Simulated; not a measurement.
# Charge state +1 of V_Li (site 1) in Li2CdCl4 (Imma)

Wanted: the geometry of V_Li (site 1) at charge +1 in Li2CdCl4 (Imma), and the states that it brings. We take a cell of 28 host atoms with 1 Li taken out.

Method: plane-wave PAW DFT, PBEsol; relaxation and single points of a defect supercell at fixed charge in a uniform background.

### 1. Starting point

The cell holds 27 atoms: 7 Li, 4 Cd and 16 Cl. Cell: a = 7.381 Å, b = 7.622 Å, c = 10.470 Å, α = 90.0°, β = 90.0°, γ = 90.0°. It derives from Li2CdCl4 (space group Imma). Nearest the centre at fractional (0.500, 0.250, 0.642): Cl13 at 2.37 Å, Cl17 at 2.37 Å, Cl15 at 2.41 Å, Cl18 at 2.41 Å, Cl20 at 4.20 Å, Cl25 at 4.20 Å, Cd11 at 4.20 Å, Cd9 at 4.20 Å. The cell carries charge +1.

Known beforehand: the electronic dielectric constant, (3.06, 3.23, 3.17), and the static one, (7.84, 7.61, 7.09), computed on the host (DFPT, PBEsol).

The cell's shortest repeat is 7.4 Å.

### 2. Geometry, PBEsol

The atoms start from small random displacements, which break the site symmetry. Forces are taken at one point at (¼, ¼, ¼). The cell holds 1 electron fewer than the neutral one, with a uniform background that keeps it neutral on the whole.

A first try with fixed occupations did not converge (100 cycles in all, 13 s). This run has a Fermi–Dirac width of 0.01 eV.

File qp1.relax_smeared/input.yaml:

```yaml
crystal:
  lattice:
    - [7.38107252, 0.0, 0.0]
    - [0.0, 7.62159507, 0.0]
    - [0.0, 0.0, 10.4702503]
  atoms:
    - { symbol: Li, position: [0.0, 0.75, 0.14211339] }
    - { symbol: Li, position: [0.25, 0.75, 0.75] }
    - { symbol: Li, position: [0.75, 0.25, 0.25] }
    - { symbol: Li, position: [0.25, 0.25, 0.25] }
    - { symbol: Li, position: [0.75, 0.75, 0.75] }
    - { symbol: Li, position: [0.0, 0.25, 0.85788661] }
    - { symbol: Li, position: [0.5, 0.75, 0.35788661] }
    - { symbol: Cd, position: [0.0, 0.0, 0.5] }
    - { symbol: Cd, position: [0.5, 0.5, 0.0] }
    - { symbol: Cd, position: [0.0, 0.5, 0.5] }
    - { symbol: Cd, position: [0.5, 0.0, 0.0] }
    - { symbol: Cl, position: [0.0, 0.01881219, 0.25516797] }
    - { symbol: Cl, position: [0.5, 0.51881219, 0.75516797] }
    - { symbol: Cl, position: [0.253108, 0.75, 0.99621889] }
    - { symbol: Cl, position: [0.753108, 0.25, 0.49621889] }
    - { symbol: Cl, position: [0.0, 0.48118781, 0.25516797] }
    - { symbol: Cl, position: [0.5, 0.98118781, 0.75516797] }
    - { symbol: Cl, position: [0.246892, 0.25, 0.49621889] }
    - { symbol: Cl, position: [0.746892, 0.75, 0.99621889] }
    - { symbol: Cl, position: [0.253108, 0.25, 0.00378111] }
    - { symbol: Cl, position: [0.753108, 0.75, 0.50378111] }
    - { symbol: Cl, position: [0.0, 0.51881219, 0.74483203] }
    - { symbol: Cl, position: [0.5, 0.01881219, 0.24483203] }
    - { symbol: Cl, position: [0.246892, 0.75, 0.50378111] }
    - { symbol: Cl, position: [0.746892, 0.25, 0.00378111] }
    - { symbol: Cl, position: [0.0, 0.98118781, 0.74483203] }
    - { symbol: Cl, position: [0.5, 0.48118781, 0.24483203] }
  host:
    repeats: [1, 1, 1]
    atoms:
      - { symbol: Li, position: [0.0, 0.75, 0.14211339] }
      - { symbol: Li, position: [0.5, 0.25, 0.64211339] }
      # ... 26 more atoms of the perfect host
total_charge: 1
basis:
  ecutwfc: 420
  xc_grid: 2
hamiltonian:
  xc: pbesol
  pseudopotentials: { kind: paw, paw: { folder: soft_1 }, xc_functional: pbe }
kpoints:
  mp_grid: { grid: [1, 1, 1], shift: [0.25, 0.25, 0.25] }
scf:
  occupations: { method: fermi_dirac, width: 0.01 }
  max_iter: 100
output:
  forces: true
  charged_corrections:
    epsilon: [3.06, 3.23, 3.17]
    static_epsilon: [7.84, 7.61, 7.09]
    defect_position: [0.5, 0.25, 0.642113]
relax:
  f_tol: 0.02
  max_steps: 80
  random_displacement: { seed: 7585 }
checkpoint:
  write: "../qp1.relax_smeared.run"
  compress: false
  write_wavefunctions: true
  write_every: 100000
```

Run with:

```console
$ dft run input.yaml --threads 4 --pin off --max-ram 15073MiB --backend cpu --events-out ev --progress --plain --runs-dir out
```

Numbers of over 12 decimals in the logs are rounded to 6 here.

The program printed:

```text
[... repeated set-up lines and file paths are left out, and long positions are rounded to six places ...]
Engine: dft, aarch64-unknown-linux-gnu
Pseudopotentials: kind: paw
Pseudopotential: Li, paw, valence charge 3, recommended cutoff 420 eV (normal), soft_1/Li.paw
Pseudopotential: Cd, paw, valence charge 20, recommended cutoff 420 eV (normal), soft_1/Cd.paw
Pseudopotential: Cl, paw, valence charge 7, recommended cutoff 420 eV (normal), soft_1/Cl.paw
Functional definition: PBEsol
  exchange = pbesol_x
  correlation = pbesol_c
Crystal: 27 atoms, lattice volume = 589.010 Å³
Basis set: ecut = 420 eV, 11523 PW (Γ), exchange–correlation on 100×108×144 points (8 copies of the dense FFT grid, shifted against one another)
Bands: 133, of which v1, the nominal top of the filled ones, is band 106 counted from 1 (105 counted from 0)
Symmetry: 1 space group operations
k-points: 1
Non-local potential: Li, projectors of the file, l = 0: 3, l = 1: 2, l = 2: 1
Non-local potential: Cd, projectors of the file, l = 0: 3, l = 1: 2, l = 2: 2, l = 3: 1
Non-local potential: Cl, projectors of the file, l = 0: 2, l = 1: 2, l = 2: 1
PAW form: soft (Blöchl's): semilocal exchange-correlation on the pseudo side does not see the compensation charge
PAW frozen core: Cd, regenerated for the run's functional, and the local potential with it (the file was generated under x = pbe(κ = 0.804, μ = 0.219515), c = pbe(β = 0.066725))
PAW frozen core: Cl, regenerated for the run's functional, and the local potential with it (the file was generated under x = pbe(κ = 0.804, μ = 0.219515), c = pbe(β = 0.066725))
PAW one-centre angular grid: Li, 110 points (default); XC on 64 Gauss nodes
PAW one-centre angular grid: Cd, 590 points (default); XC on 64 Gauss nodes
PAW one-centre angular grid: Cl, 110 points (default); XC on 64 Gauss nodes
Initial density: superposition of atomic densities (chi_scale 0.1, normalization cell, long waves kept (reshape's long-wave potential 0.27 eV rms))
Initial wavefunctions: pseudopotential atomic-orbital guess
Functional: x = pbesol(κ = 0.804, μ = 0.123457), c = pbesol(β = 0.046)
SCF iter   1: F=—  HF=-51194.221574 eV  |F-HF|=—  |Δ(HF+E_count)|=         —  Δρ=9.08e-2  dr2=7.58e1  ethr=3.10e-3  ⟨swp⟩=9.0  Hψ=680  notcnv=0  defer=11
preconditioner: auto → Resta (q_TF=auto, 2.301 Å⁻¹)  ε∞=3.2  [insulator: Δε(μ)=0.193 eV  Ē_g=13.401 eV  σ=0.010 eV  W_gap=1.00  n_scr=122 (ndim 8)  ℏωp=19.7 eV  f_vac=0.024  D(μ)=0.03/eV (n_scr^D=0)  ε∞_Penn≈3.2]
SCF iter   2: F=—  HF=-51172.101471 eV  |F-HF|=—  |Δ(HF+E_count)|=    2.21e1  Δρ=2.69e-2  dr2=9.59e0  ethr=3.10e-3  ⟨swp⟩=4.0  Hψ=340  notcnv=0  defer=22
SCF iter   3: F=—  HF=-51170.631193 eV  |F-HF|=—  |Δ(HF+E_count)|=    1.47e0  Δρ=2.73e-2  dr2=1.00e1  ethr=3.10e-3  ⟨swp⟩=3.0  Hψ=230  notcnv=0  defer=22
SCF iter   4: F=—  HF=-51170.169379 eV  |F-HF|=—  |Δ(HF+E_count)|=   4.62e-1  Δρ=1.22e-2  dr2=1.62e0  ethr=3.10e-3  ⟨swp⟩=2.0  Hψ=157  notcnv=0  defer=22
SCF iter   5: F=—  HF=-51169.995551 eV  |F-HF|=—  |Δ(HF+E_count)|=   1.74e-1  Δρ=7.77e-3  dr2=8.24e-1  ethr=7.66e-4  ⟨swp⟩=1.0  Hψ=153  notcnv=0  defer=22
SCF iter   6: F=—  HF=-51169.926696 eV  |F-HF|=—  |Δ(HF+E_count)|=   6.89e-2  Δρ=7.91e-3  dr2=7.06e-1  ethr=3.89e-4  ⟨swp⟩=2.0  Hψ=112  notcnv=0  defer=22
SCF iter   7: F=—  HF=-51169.902048 eV  |F-HF|=—  |Δ(HF+E_count)|=   2.46e-2  Δρ=6.68e-3  dr2=4.38e-1  ethr=3.33e-4  ⟨swp⟩=2.0  Hψ=112  notcnv=0  defer=22
SCF iter   8: F=—  HF=-51169.882536 eV  |F-HF|=—  |Δ(HF+E_count)|=   1.95e-2  Δρ=3.51e-3  dr2=1.65e-1  ethr=2.07e-4  ⟨swp⟩=1.0  Hψ=153  notcnv=0  defer=22
SCF iter   9: F=—  HF=-51169.871728 eV  |F-HF|=—  |Δ(HF+E_count)|=   1.08e-2  Δρ=2.02e-3  dr2=6.96e-2  ethr=7.77e-5  ⟨swp⟩=1.0  Hψ=111  notcnv=0  defer=22
SCF iter  10: F=—  HF=-51169.867711 eV  |F-HF|=—  |Δ(HF+E_count)|=   4.02e-3  Δρ=2.54e-3  dr2=6.10e-2  ethr=3.28e-5  ⟨swp⟩=2.0  Hψ=184  notcnv=0  defer=22
SCF iter  11: F=—  HF=-51169.864468 eV  |F-HF|=—  |Δ(HF+E_count)|=   3.24e-3  Δρ=1.33e-3  dr2=2.44e-2  ethr=2.88e-5  ⟨swp⟩=1.0  Hψ=111  notcnv=0  defer=22
SCF iter  12: F=—  HF=-51169.863476 eV  |F-HF|=—  |Δ(HF+E_count)|=   9.93e-4  Δρ=9.67e-4  dr2=1.56e-2  ethr=1.15e-5  ⟨swp⟩=1.0  Hψ=111  notcnv=0  defer=22
SCF iter  13: F=—  HF=-51169.862663 eV  |F-HF|=—  |Δ(HF+E_count)|=   8.12e-4  Δρ=1.23e-3  dr2=1.84e-2  ethr=7.38e-6  ⟨swp⟩=1.0  Hψ=111  notcnv=0  defer=22
SCF iter  14: F=—  HF=-51169.861666 eV  |F-HF|=—  |Δ(HF+E_count)|=   9.97e-4  Δρ=5.22e-4  dr2=4.88e-3  ethr=7.38e-6  ⟨swp⟩=1.0  Hψ=111  notcnv=0  defer=22
SCF iter  15: F=—  HF=-51169.860810 eV  |F-HF|=—  |Δ(HF+E_count)|=   8.56e-4  Δρ=4.28e-4  dr2=3.19e-3  ethr=2.30e-6  ⟨swp⟩=1.0  Hψ=111  notcnv=0  defer=22
SCF iter  16: F=—  HF=-51169.860575 eV  |F-HF|=—  |Δ(HF+E_count)|=   2.35e-4  Δρ=3.30e-4  dr2=1.76e-3  ethr=1.51e-6  ⟨swp⟩=1.0  Hψ=111  notcnv=0  defer=22
SCF iter  17: F=—  HF=-51169.860344 eV  |F-HF|=—  |Δ(HF+E_count)|=   2.31e-4  Δρ=2.23e-4  dr2=6.58e-4  ethr=8.31e-7  ⟨swp⟩=1.0  Hψ=111  notcnv=0  defer=22
SCF iter  18: F=—  HF=-51169.860311 eV  |F-HF|=—  |Δ(HF+E_count)|=   3.36e-5  Δρ=1.72e-4  dr2=3.70e-4  ethr=3.11e-7  ⟨swp⟩=1.0  Hψ=111  notcnv=0  defer=22
SCF iter  19: F=—  HF=-51169.860295 eV  |F-HF|=—  |Δ(HF+E_count)|=   1.58e-5  Δρ=1.04e-4  dr2=1.51e-4  ethr=1.74e-7  ⟨swp⟩=1.0  Hψ=111  notcnv=0  defer=22
SCF iter  20: F=—  HF=-51169.860288 eV  |F-HF|=—  |Δ(HF+E_count)|=   6.33e-6  Δρ=9.08e-5  dr2=1.24e-4  ethr=7.14e-8  ⟨swp⟩=1.0  Hψ=111  notcnv=0  defer=22
SCF iter  21: F=—  HF=-51169.860281 eV  |F-HF|=—  |Δ(HF+E_count)|=   7.44e-6  Δρ=8.40e-5  dr2=1.04e-4  ethr=5.86e-8  ⟨swp⟩=1.0  Hψ=111  notcnv=0  defer=22
SCF iter  22: F=—  HF=-51169.860277 eV  |F-HF|=—  |Δ(HF+E_count)|=   4.13e-6  Δρ=7.84e-5  dr2=8.23e-5  ethr=4.92e-8  ⟨swp⟩=1.0  Hψ=111  notcnv=0  defer=22
SCF iter  23: F=—  HF=-51169.860273 eV  |F-HF|=—  |Δ(HF+E_count)|=   3.70e-6  Δρ=8.05e-5  dr2=8.47e-5  ethr=3.88e-8  ⟨swp⟩=1.0  Hψ=111  notcnv=0  defer=22
SCF iter  24: F=—  HF=-51169.860268 eV  |F-HF|=—  |Δ(HF+E_count)|=   5.68e-6  Δρ=4.42e-5  dr2=3.73e-5  ethr=3.88e-8  ⟨swp⟩=1.0  Hψ=111  notcnv=0  defer=22
SCF iter  25: F=—  HF=-51169.860267 eV  |F-HF|=—  |Δ(HF+E_count)|=   6.50e-7  Δρ=5.45e-5  dr2=4.90e-5  ethr=1.76e-8  ⟨swp⟩=1.0  Hψ=111  notcnv=0  defer=22
SCF iter  26: F=—  HF=-51169.860265 eV  |F-HF|=—  |Δ(HF+E_count)|=   1.89e-6  Δρ=3.53e-5  dr2=2.63e-5  ethr=1.76e-8  ⟨swp⟩=1.0  Hψ=111  notcnv=0  defer=22
SCF iter  27: F=—  HF=-51169.860265 eV  |F-HF|=—  |Δ(HF+E_count)|=   4.15e-7  Δρ=3.45e-5  dr2=2.28e-5  ethr=1.24e-8  ⟨swp⟩=1.0  Hψ=111  notcnv=0  defer=22
[...]
SCF iter   6: F=—  HF=-51170.126626 eV  |F-HF|=—  |Δ(HF+E_count)|=   6.81e-5  Δρ=1.76e-4  dr2=6.61e-4  ethr=6.87e-7  ⟨swp⟩=1.0  Hψ=111  notcnv=0  defer=22
SCF iter   7: F=—  HF=-51170.126577 eV  |F-HF|=—  |Δ(HF+E_count)|=   4.94e-5  Δρ=1.20e-4  dr2=2.47e-4  ethr=3.12e-7  ⟨swp⟩=1.0  Hψ=111  notcnv=0  defer=22
SCF iter   8: F=—  HF=-51170.126563 eV  |F-HF|=—  |Δ(HF+E_count)|=   1.37e-5  Δρ=6.97e-5  dr2=9.55e-5  ethr=1.16e-7  ⟨swp⟩=1.0  Hψ=111  notcnv=0  defer=22
SCF iter   9: F=—  HF=-51170.126064 eV  |F-HF|=—  |Δ(HF+E_count)|=   4.99e-4  Δρ=4.49e-5  dr2=3.57e-5  ethr=4.51e-8  ⟨swp⟩=1.0  Hψ=111  notcnv=0  defer=22
SCF iter  10: F=—  HF=-51170.126062 eV  |F-HF|=—  |Δ(HF+E_count)|=   1.71e-6  Δρ=4.00e-5  dr2=3.14e-5  ethr=1.68e-8  ⟨swp⟩=2.0  Hψ=112  notcnv=0  defer=22
SCF iter  11: F=—  HF=-51170.126061 eV  |F-HF|=—  |Δ(HF+E_count)|=   1.54e-6  Δρ=2.86e-5  dr2=1.79e-5  ethr=1.48e-8  ⟨swp⟩=1.0  Hψ=111  notcnv=0  defer=22
SCF iter  12: F=—  HF=-51170.126059 eV  |F-HF|=—  |Δ(HF+E_count)|=   1.53e-6  Δρ=2.81e-5  dr2=9.69e-6  ethr=8.46e-9  ⟨swp⟩=1.0  Hψ=111  notcnv=0  defer=22
SCF iter  13: F=—  HF=-51170.126058 eV  |F-HF|=—  |Δ(HF+E_count)|=   1.12e-6  Δρ=1.28e-5  dr2=2.65e-6  ethr=4.57e-9  ⟨swp⟩=1.0  Hψ=111  notcnv=0  defer=22
SCF iter  14: F=—  HF=-51170.126058 eV  |F-HF|=—  |Δ(HF+E_count)|=   1.30e-7  Δρ=6.18e-6  dr2=5.74e-7  ethr=1.25e-9  ⟨swp⟩=2.0  Hψ=114  notcnv=0  defer=22
SCF iter  15: F=—  HF=-51170.126058 eV  |F-HF|=—  |Δ(HF+E_count)|=   1.98e-8  Δρ=5.67e-6  dr2=4.78e-7  ethr=2.71e-10  ⟨swp⟩=2.0  Hψ=112  notcnv=0  defer=22
SCF iter  16: F=—  HF=-51170.126058 eV  |F-HF|=—  |Δ(HF+E_count)|=   2.44e-8  Δρ=4.18e-6  dr2=2.92e-7  ethr=2.25e-10  ⟨swp⟩=1.0  Hψ=111  notcnv=0  defer=22
SCF iter  17: F=—  HF=-51170.126058 eV  |F-HF|=—  |Δ(HF+E_count)|=   2.22e-8  Δρ=3.17e-6  dr2=1.53e-7  ethr=1.38e-10  ⟨swp⟩=1.0  Hψ=111  notcnv=0  defer=22
SCF iter  18: F=-51170.126058 eV  HF=-51170.126058 eV  |F-HF|=4.73e-8  |Δ(HF+E_count)|=   1.70e-8  Δρ=2.36e-6  dr2=5.89e-8  ethr=4.72e-11  ⟨swp⟩=4.0  Hψ=355  notcnv=0
SCF 8 converged in 18 iterations: F = -51170.126058 eV  dr2 = 5.89e-8
relax step   8: F+E_penalty+E_count = -51170.12605795 eV  Δ(F+E_penalty+E_count) = -2.783e-3 eV  max|allowed force component| = 1.151e-2 eV/Å  Δτ_max = 0.0238 Å  (18 SCF iters, accepted)
NSCF: frozen V_eff on 1 k-points
the band table was solved once a step of the walk had ended and its energy, with any forces and stress, was formed, with the checks that follow a solve (724 applications of the Hamiltonian). They found nothing against the state; [...]
SCF converged after 18 iterations
Free energy (F): -51170.126058 eV
Harris-Foulkes:  -51170.126058 eV  (|F-HF|=4.73e-8)
Internal energy: -51170.098337 eV  (E = F + TS)
E sigma→0 (E₀):  -51170.112197 eV
Entropy (-TS):   -0.027721 eV (-1.027 meV/atom)
Fermi energy:    2.181406 eV
--- Per-component energies (eV) ---
  E_band       = -3197.017528
  E_kinetic    = 4299.540952
  E_local      = -24680.461712  (includes V_loc(G=0)·N_el)
  E_nonlocal   = 867.329445
  E_hartree    = 10708.259284
  E_xc         = -2372.756102
  E_vxc        = -2702.158862  (∫ρ·V_xc dr)
  E_paw        = -26546.190127  (= ΣΔE_a)
  E_vpaw       = -2397.789914  (= ΣTr[D̂ρ^β])
  E_aug_tail   = 0.004797  (compensation charges beyond the density's cutoff)
  E_ewald      = -13448.447634
  E_core_change = 2.622759  (= ΣΔE_core)
  E_smearing   = -0.027721  (= −TS)
  E_closure    = -0.000000  (closes the sum)
  E_deformation_potential = 10.645886  (in the stress; not in F)
  Σ components = -51170.126058   (vs F -51170.126058, Δ=0.00e0)
--- Forces (eV/Å), atoms counted from 1 ---
  atom   1  Li     0.00232971    -0.00110603    -0.00099011
  atom   2  Li     0.00268949    -0.00269692     0.00271185
  atom   3  Li     0.01150672    -0.00080997    -0.00020540
  atom   4  Li    -0.00519027    -0.00334598     0.00424819
  atom   5  Li    -0.00295547     0.00189534    -0.00342343
  atom   6  Li    -0.00163463     0.00044275    -0.00475578
  atom   7  Li     0.00177271     0.00347819    -0.00141979
  atom   8  Cd     0.00377318     0.00032584     0.00529193
  atom   9  Cd    -0.00021472    -0.00008520     0.00166952
  atom  10  Cd    -0.00271022     0.00140886    -0.00316030
  atom  11  Cd     0.00051704     0.00000445    -0.00572390
  atom  12  Cl     0.00316582    -0.00068811    -0.00148824
  atom  13  Cl     0.00245457    -0.00610192     0.00850600
  atom  14  Cl    -0.00117993    -0.00242641    -0.00353974
  atom  15  Cl    -0.00097569    -0.00542811    -0.00126391
  atom  16  Cl     0.00041583    -0.00065252    -0.00196671
  atom  17  Cl    -0.00404481     0.00486862     0.00407452
  atom  18  Cl    -0.00256165     0.00248752     0.00456448
  atom  19  Cl    -0.00323636     0.00030927    -0.00312492
  atom  20  Cl    -0.00079723     0.00124521     0.00418418
  atom  21  Cl     0.00182716     0.00209287    -0.00404032
  atom  22  Cl    -0.00128882    -0.00208347     0.00209595
  atom  23  Cl     0.00424398    -0.00129973    -0.00237847
  atom  24  Cl     0.00028268     0.00677973     0.00200200
  atom  25  Cl    -0.00017879     0.00187200    -0.00089859
  atom  26  Cl    -0.00643529    -0.00095073     0.00243626
  atom  27  Cl    -0.00160568     0.00046278    -0.00341850
  max |Σ_I F_I| component: 3.07e-5 eV/Å
--- Charged-cell corrections in eV (Makov–Payne, q = +1.000 e, ε = [7.840, 7.610, 7.090]) ---
  F (periodic)     = -51170.126058  (uncorrected; the corrections below are reported, never added to it)
  E_corr1          = +0.307705  (monopole, q²α_M/2ε̄L, of the cell on which ε is isotropic)
  F Makov-Payne    = -51169.818353  (F + E_corr1; no measured alignment; for a localised charge, not one spread in a band: unchecked)
  no potential alignment in this run, which stands beside a crystal: run the host's input off dft write-host-input, and read the two finished runs by dft place-levels (neither reads a slab, a wire or a sheet, whose cell leaves a vacuum)
--- Band table (eV) ---
  k-point 0: bands = ["-97.9681", "-97.9237", "-97.8504", "-97.8250", [... 125 left out ...] "11.4783", "11.6129", "11.6547", "11.6754"]
--- Relaxed structure (8 steps of the walk, 6 accepted, 0 SCFs on fresh bases) ---
  F+E_penalty+E_count = -51170.12605795 eV   max|allowed force component| = 1.151e-2 eV/Å
  atoms:
    - { symbol: Li, position: [-0.001947, 0.750404, 0.143593] }
    - { symbol: Li, position: [0.250972, 0.748592, 0.749759] }
    - { symbol: Li, position: [0.755994, 0.249754, 0.249920] }
    - { symbol: Li, position: [0.256038, 0.253557, 0.254282] }
    - { symbol: Li, position: [0.741342, 0.749201, 0.746110] }
    - { symbol: Li, position: [0.002507, 0.249713, 0.851654] }
    - { symbol: Li, position: [0.497825, 0.751089, 0.359240] }
    - { symbol: Cd, position: [0.002471, 0.005967, 0.498950] }
    - { symbol: Cd, position: [0.499618, 0.498259, -0.002781] }
    - { symbol: Cd, position: [-0.003983, 0.493587, 0.499960] }
    - { symbol: Cd, position: [0.501308, -0.000169, -0.002274] }
    - { symbol: Cl, position: [0.004778, 0.020179, 0.253283] }
    - { symbol: Cl, position: [0.493708, 0.519922, 0.759986] }
    - { symbol: Cl, position: [0.253764, 0.749836, 1.000288] }
    - { symbol: Cl, position: [0.754176, 0.244450, 0.491050] }
    - { symbol: Cl, position: [0.005487, 0.481872, 0.255175] }
    - { symbol: Cl, position: [0.497639, 0.973025, 0.759758] }
    - { symbol: Cl, position: [0.245070, 0.255213, 0.495295] }
    - { symbol: Cl, position: [0.748527, 0.747913, 0.993982] }
    - { symbol: Cl, position: [0.253025, 0.248989, 0.006704] }
    - { symbol: Cl, position: [0.756264, 0.748894, 0.501046] }
    - { symbol: Cl, position: [-0.004270, 0.521878, 0.743212] }
    - { symbol: Cl, position: [0.503244, 0.019301, 0.240190] }
    - { symbol: Cl, position: [0.241525, 0.750378, 0.503156] }
    - { symbol: Cl, position: [0.748899, 0.249541, 0.002560] }
    - { symbol: Cl, position: [-0.002119, 0.978531, 0.741692] }
    - { symbol: Cl, position: [0.507788, 0.482895, 0.239863] }
```

Wall time 35 s (4 threads of Arm Neoverse V2, shared host); peak memory 0.79 GiB; 2.2 min of CPU time.

Relaxation path:

```
step  energy less that of the first step (eV)  largest force component (eV/Å)
   1                                   0.0000                          0.4900
   2                                  -0.2136                          0.1562
   3                                  -0.2519                          0.0745
   4                                  -0.2630                          0.0445
   5                                  -0.2628                          0.0576
   6                                  -0.2630                          0.0445
   7                                  -0.2628                          0.0575
   8                                  -0.2658                          0.0115
```

Relaxation steps 5, 7 were tried and not accepted.

The atoms that moved most (Å, from the sites as typed, ahead of the random displacement, the mean shift of all atoms taken out):

```
atom      dx      dy      dz  length
Cl17  -0.020  -0.060   0.057   0.085
Cl13  -0.049   0.010   0.059   0.078
 Li5  -0.067  -0.004  -0.032   0.074
 Li4   0.042   0.029   0.053   0.074
Cl27   0.055   0.015  -0.043   0.072
Cl15   0.005  -0.040  -0.045   0.061
 Li6   0.016   0.000  -0.057   0.059
Cd10  -0.032  -0.047   0.008   0.057
```

Final coordinates:

```xyz
27
Lattice="7.3811 0.0000 0.0000 0.0000 7.6216 0.0000 0.0000 0.0000 10.4703" Properties=species:S:1:pos:R:3 pbc="T T T"
Li   -0.0144    5.7193    1.5035
Li    1.8524    5.7055    7.8502
Li    5.5800    1.9035    2.6167
Li    1.8898    1.9325    2.6624
Li    5.4719    5.7101    7.8120
Li    0.0185    1.9032    8.9170
Li    3.6745    5.7245    3.7613
Cd    0.0182    0.0455    5.2241
Cd    3.6877    3.7975   -0.0291
Cd   -0.0294    3.7619    5.2347
Cd    3.7002   -0.0013   -0.0238
Cl    0.0353    0.1538    2.6519
Cl    3.6441    3.9626    7.9572
Cl    1.8731    5.7149   10.4733
Cl    5.5666    1.8631    5.1414
Cl    0.0405    3.6726    2.6717
Cl    3.6731    7.4160    7.9549
Cl    1.8089    1.9451    5.1859
Cl    5.5249    5.7003   10.4072
Cl    1.8676    1.8977    0.0702
Cl    5.5820    5.7078    5.2461
Cl   -0.0315    3.9775    7.7816
Cl    3.7145    0.1471    2.5148
Cl    1.7827    5.7191    5.2682
Cl    5.5277    1.9019    0.0268
Cl   -0.0156    7.4580    7.7657
Cl    3.7480    3.6804    2.5114
```

The largest force component ends at 0.0115 eV/Å, within the tolerance of 0.02 eV/Å. The energy fell by 0.27 eV, counted from the randomly displaced start.

Neighbours of the ideal centre at the end:

```
atom  distance (Å)
Cl13         2.399
Cl18         2.430
Cl17         2.444
Cl15         2.454
 Cd9         4.172
Cd11         4.183
Cl25         4.197
Cl20         4.230
 Li6         4.278
```

(Part 1 of 2 ends here.)

[Logs are printed without paths, hosts, clocks, repeated set-up lines and the standing remarks that a program may print on its own settings, such as how far it seeks lower states.]

[Hosts, paths, dates, database ids (printed as entryN), source tags and the programs' standing remarks are cut or masked in the printed files.]

[A defect's name tells the site on which it was built; relaxed atoms can leave that site.]

[For some hosts the program warned that the k-mesh of the response run may be too coarse for force constants and the static dielectric constant; such warnings are not shown here.]
